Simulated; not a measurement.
# EuSi: which magnetic order is lowest

Aim: find out whether EuSi carries moments, and which collinear order costs least.

Program: an electronic-structure code. Level of theory: PBEsol with U = 6 eV on Eu f; plane-wave spin-polarised DFT, collinear, default PAW files, self-consistent single point. Results are calculated unless marked as measured.

Most raw output is cut from this account.

In doubt: couplings from runs with rigid moments are approximate, which bears on exchange couplings and what follows from them.

**1. Set-up**

It takes space group Cmcm (No. 63, orthorhombic). The conventional cell has a = 4.604 Å, b = 11.093 Å, c = 3.947 Å, α = 90.00°, β = 90.00°, γ = 90.00°. Nearest to Eu lie 7 Si at 3.15 to 3.25 Å. Nearest to Si lie 2 Si at 2.45 Å and 7 Eu at 3.15 to 3.25 Å. Farther neighbours are not listed.

Structure file:

```cif
data_structure
_symmetry_space_group_name_H-M 'Cmcm'
_symmetry_Int_Tables_number 63
_cell_length_a 4.6036
_cell_length_b 11.0934
_cell_length_c 3.9465
_cell_angle_alpha 90.000
_cell_angle_beta 90.000
_cell_angle_gamma 90.000
_cell_volume 201.55
loop_
_atom_site_label
_atom_site_type_symbol
_atom_site_symmetry_multiplicity
_atom_site_Wyckoff_symbol
_atom_site_fract_x
_atom_site_fract_y
_atom_site_fract_z
_atom_site_occupancy
Eu1 Eu 4 c 0.50000 0.35819 0.75000 1
Si1 Si 4 c 0.50000 0.06507 0.75000 1
```

**2. Start 1: ferro ++**

A self-consistent run from these starting moments shows which magnetic state they lead to.

All moments start parallel, the simplest order.

Input file input.yaml:

```yaml
crystal:
  lattice:
    - [2.3018191081, -5.5467029939, 0.0]
    - [2.3018191081, 5.5467029939, 0.0]
    - [0.0, 0.0, 3.94654927]
  atoms:
    - { symbol: Eu, position: [0.14181147, 0.85818853, 0.25], spin: 7.0 }
    - { symbol: Eu, position: [0.85818853, 0.14181147, 0.75], spin: 7.0 }
    - { symbol: Si, position: [0.43492788, 0.56507212, 0.25] }
    - { symbol: Si, position: [0.56507212, 0.43492788, 0.75] }
magnetization:
  spin_polarized: true
kpoints:
  mp_grid: { grid: [8, 8, 8] }
hamiltonian:
  xc: pbesol
  hubbard: { sites: [{ species: Eu, l: f, u_eff: 6.0 }] }
scf:
  occupations: { method: fermi_dirac, width: 0.1 }
checkpoint:
  write: ground.run
  compress: false
  write_wavefunctions: false
  write_every: 100000
```

The run is started by

```bash
$ dft run input.yaml --threads 2 --pin off --max-ram 5120MiB --backend cpu --events-out ev --progress --plain --runs-dir out
```

Wall time 77 s (2 threads of Arm Neoverse V1, shared host); peak memory 0.88 GiB.

Site moment by atom:

| atom | site moment (μB) |
| --- | --- |
| Eu1 | 6.93 |
| Eu2 | 6.93 |
| Si3 | -0.04 |
| Si4 | -0.04 |

The run ends ferromagnetic, with moments up to 6.93 μB.

**3. Order 2, typed as antiferro +−**

Opposed moments come next; the k mesh has the same density, so that energies compare.

Changes to input.yaml since step 2:

```diff
@@ -7,3 +7,3 @@
     - { symbol: Eu, position: [0.14181147, 0.85818853, 0.25], spin: 7.0 }
-    - { symbol: Eu, position: [0.85818853, 0.14181147, 0.75], spin: 7.0 }
+    - { symbol: Eu, position: [0.85818853, 0.14181147, 0.75], spin: -7.0 }
     - { symbol: Si, position: [0.43492788, 0.56507212, 0.25] }
```

The job ended after 1.9 min (2 threads; peak memory 0.99 GiB; 3.7 min of CPU time).

Site moment by atom:

| atom | site moment (μB) |
| --- | --- |
| Eu1 | 6.90 |
| Eu2 | -6.90 |
| Si3 | 0.01 |
| Si4 | -0.01 |

The run ends antiferromagnetic, with moments up to 6.90 μB, 11.2 meV an atom above the first run in free energy.

**4. Start 3: antiferro q=(0,1/2,1/2) +−+−**

Wavevectors q are in fractions of the reciprocal vectors of the first cell as typed.

This order needs a doubled cell of 8 atoms.

input.yaml, the sections that differ from step 3:

```yaml
crystal:
  lattice:
    - [2.3018191081, -5.5467029939, 0.0]
    - [4.6036382162, 11.0934059878, 0.0]
    - [2.3018191081, 5.5467029939, 3.94654927]
  atoms:
    - { symbol: Eu, position: [0.14181147, 0.304094265, 0.25], spin: 7.0 }
    - { symbol: Eu, position: [0.14181147, 0.804094265, 0.25], spin: -7.0 }
    - { symbol: Eu, position: [0.85818853, 0.695905735, 0.75], spin: 7.0 }
    - { symbol: Eu, position: [0.85818853, 0.195905735, 0.75], spin: -7.0 }
    - { symbol: Si, position: [0.43492788, 0.15753606, 0.25] }
    - { symbol: Si, position: [0.43492788, 0.65753606, 0.25] }
    - { symbol: Si, position: [0.56507212, 0.84246394, 0.75] }
    - { symbol: Si, position: [0.56507212, 0.34246394, 0.75] }
kpoints:
  mp_grid: { grid: [8, 4, 8] }
# magnetization, hamiltonian, scf, checkpoint: as in step 3
```

Run time: 6.2 min. Hardware: 2 threads; peak memory 2.8 GiB.

The run was cut off at its time limit.

The program's message: “Error: SIGTERM received: cancelled by the caller after 4 completed SCF iterations”

**5. Order 4, typed as antiferro q=(0,0,1/2) +−+−**

The cell is doubled to 8 atoms to hold this order.

input.yaml, the sections that differ from step 4:

```yaml
crystal:
  lattice:
    - [2.3018191081, -5.5467029939, 0.0]
    - [2.3018191081, 5.5467029939, 0.0]
    - [0.0, 0.0, 7.89309854]
  atoms:
    - { symbol: Eu, position: [0.14181147, 0.85818853, 0.125], spin: 7.0 }
    - { symbol: Eu, position: [0.14181147, 0.85818853, 0.625], spin: -7.0 }
    - { symbol: Eu, position: [0.85818853, 0.14181147, 0.375], spin: 7.0 }
    - { symbol: Eu, position: [0.85818853, 0.14181147, 0.875], spin: -7.0 }
    - { symbol: Si, position: [0.43492788, 0.56507212, 0.125] }
    - { symbol: Si, position: [0.43492788, 0.56507212, 0.625] }
    - { symbol: Si, position: [0.56507212, 0.43492788, 0.375] }
    - { symbol: Si, position: [0.56507212, 0.43492788, 0.875] }
kpoints:
  mp_grid: { grid: [8, 8, 4] }
# magnetization, hamiltonian, scf, checkpoint: as in step 4
```

Wall time 5.1 min (2 threads); peak memory 1.9 GiB.

The run ends antiferromagnetic, with moments up to 6.91 μB, 8.45 meV an atom above the first run in free energy.

**6. Ranking**

Lowest of the starts tried; no proof of the ground state. Ranking, by row:

| typed order | final state | order kept | energy over the lowest (meV an atom) | energy (meV a magnetic atom) | largest moment (μB) | net moment (μB a cell) | atoms |
| --- | --- | --- | --- | --- | --- | --- | --- |
| ferro ++ | ferromagnetic | yes | 0 | 0 | 6.925 | 14.4 | 4 |
| antiferro q=(0,0,1/2) +-+- | antiferromagnetic | yes | 8.452 | 16.9 | 6.908 | 0 | 8 |
| antiferro +- | antiferromagnetic | yes | 11.24 | 22.47 | 6.898 | 0 | 4 |

**7. Do the couplings give these energies?**

Couplings from a run on the lowest state (rigid moments), for some of the shells:

| pair | distance (Å) | mean J (meV) | range within the shell (meV) |
| --- | --- | --- | --- |
| Eu–Eu | 3.71 | 1.34 | 0 |
| Eu–Eu | 3.87 | 3.87 | 0 |
| Eu–Eu | 3.95 | 2.23 | 0 |
| Eu–Eu | 4.60 | 1.01 | 0 |
| Eu–Eu | 5.91 | -0.406 | 0 |
| Eu–Eu | 6.01 | 0.139 | 0 |
| Eu–Eu | 6.06 | 0.0981 | 0 |
| Eu–Eu | 6.70 | 0.167 | 0 |

With E = −Σ J e·e over ordered pairs, summed pair by pair out to 11.86 Å, the orders cost (meV a magnetic atom):

| typed order | self-consistent | from the couplings |
| --- | --- | --- |
| ferro ++ | 0.0 | 0.0 |
| antiferro q=(0,0,1/2) +-+- | 16.9 | 27.5 |
| antiferro +- | 22.5 | 34.9 |

**8. Results**

```
lowest state found                : ferromagnetic (typed ferro ++)
largest site moment in that state : 6.93 μB
net moment a cell in that state   : 14.4 μB
next state                        : antiferromagnetic, 16.9 meV a magnetic atom higher
```

In words: Of the runs that finished, the ferromagnetic state from the start «ferro ++» lies lowest, with moments up to 6.93 μB, 17 meV a magnetic atom below the next, an antiferromagnetic state. The moments on Eu change by no more than 1 % between the orders, so they keep their size. The couplings rank the orders as the self-consistent runs do; the largest miss is 12.4 meV, on an order at 22.5 meV. Not in the ranking, since the run did not finish: «antiferro q=(0,1/2,1/2) +−+−».

**Limits.** Only free energies at a smearing of 0.1 eV are compared; with states at the Fermi level the differences shift at zero width. Only the starts of this study were tried, which is no proof of the ground state: further patterns and wavevectors are not in the ranking. The cell is a computed entry of a database, at its computed volume; whether it is the phase that this substance takes at low temperature was not checked, so the results belong to this structure alone. The 4f shell is half filled, so it carries no orbital moment to first order.

[Logs and program files are shortened in this print: banners, set-up blocks, solver, clock and traceback lines can be left out without a mark of their own.]

[Logs are printed without paths, hosts, clocks, repeated set-up lines and the standing remarks that a program may print on its own settings, such as how far it seeks lower states.]

[Hosts, paths, dates, database ids (printed as entryN), source tags and the programs' standing remarks are cut or masked in the printed files.]

[Where a cell is said to come from a database of computed structures, the database is the Materials Project.]
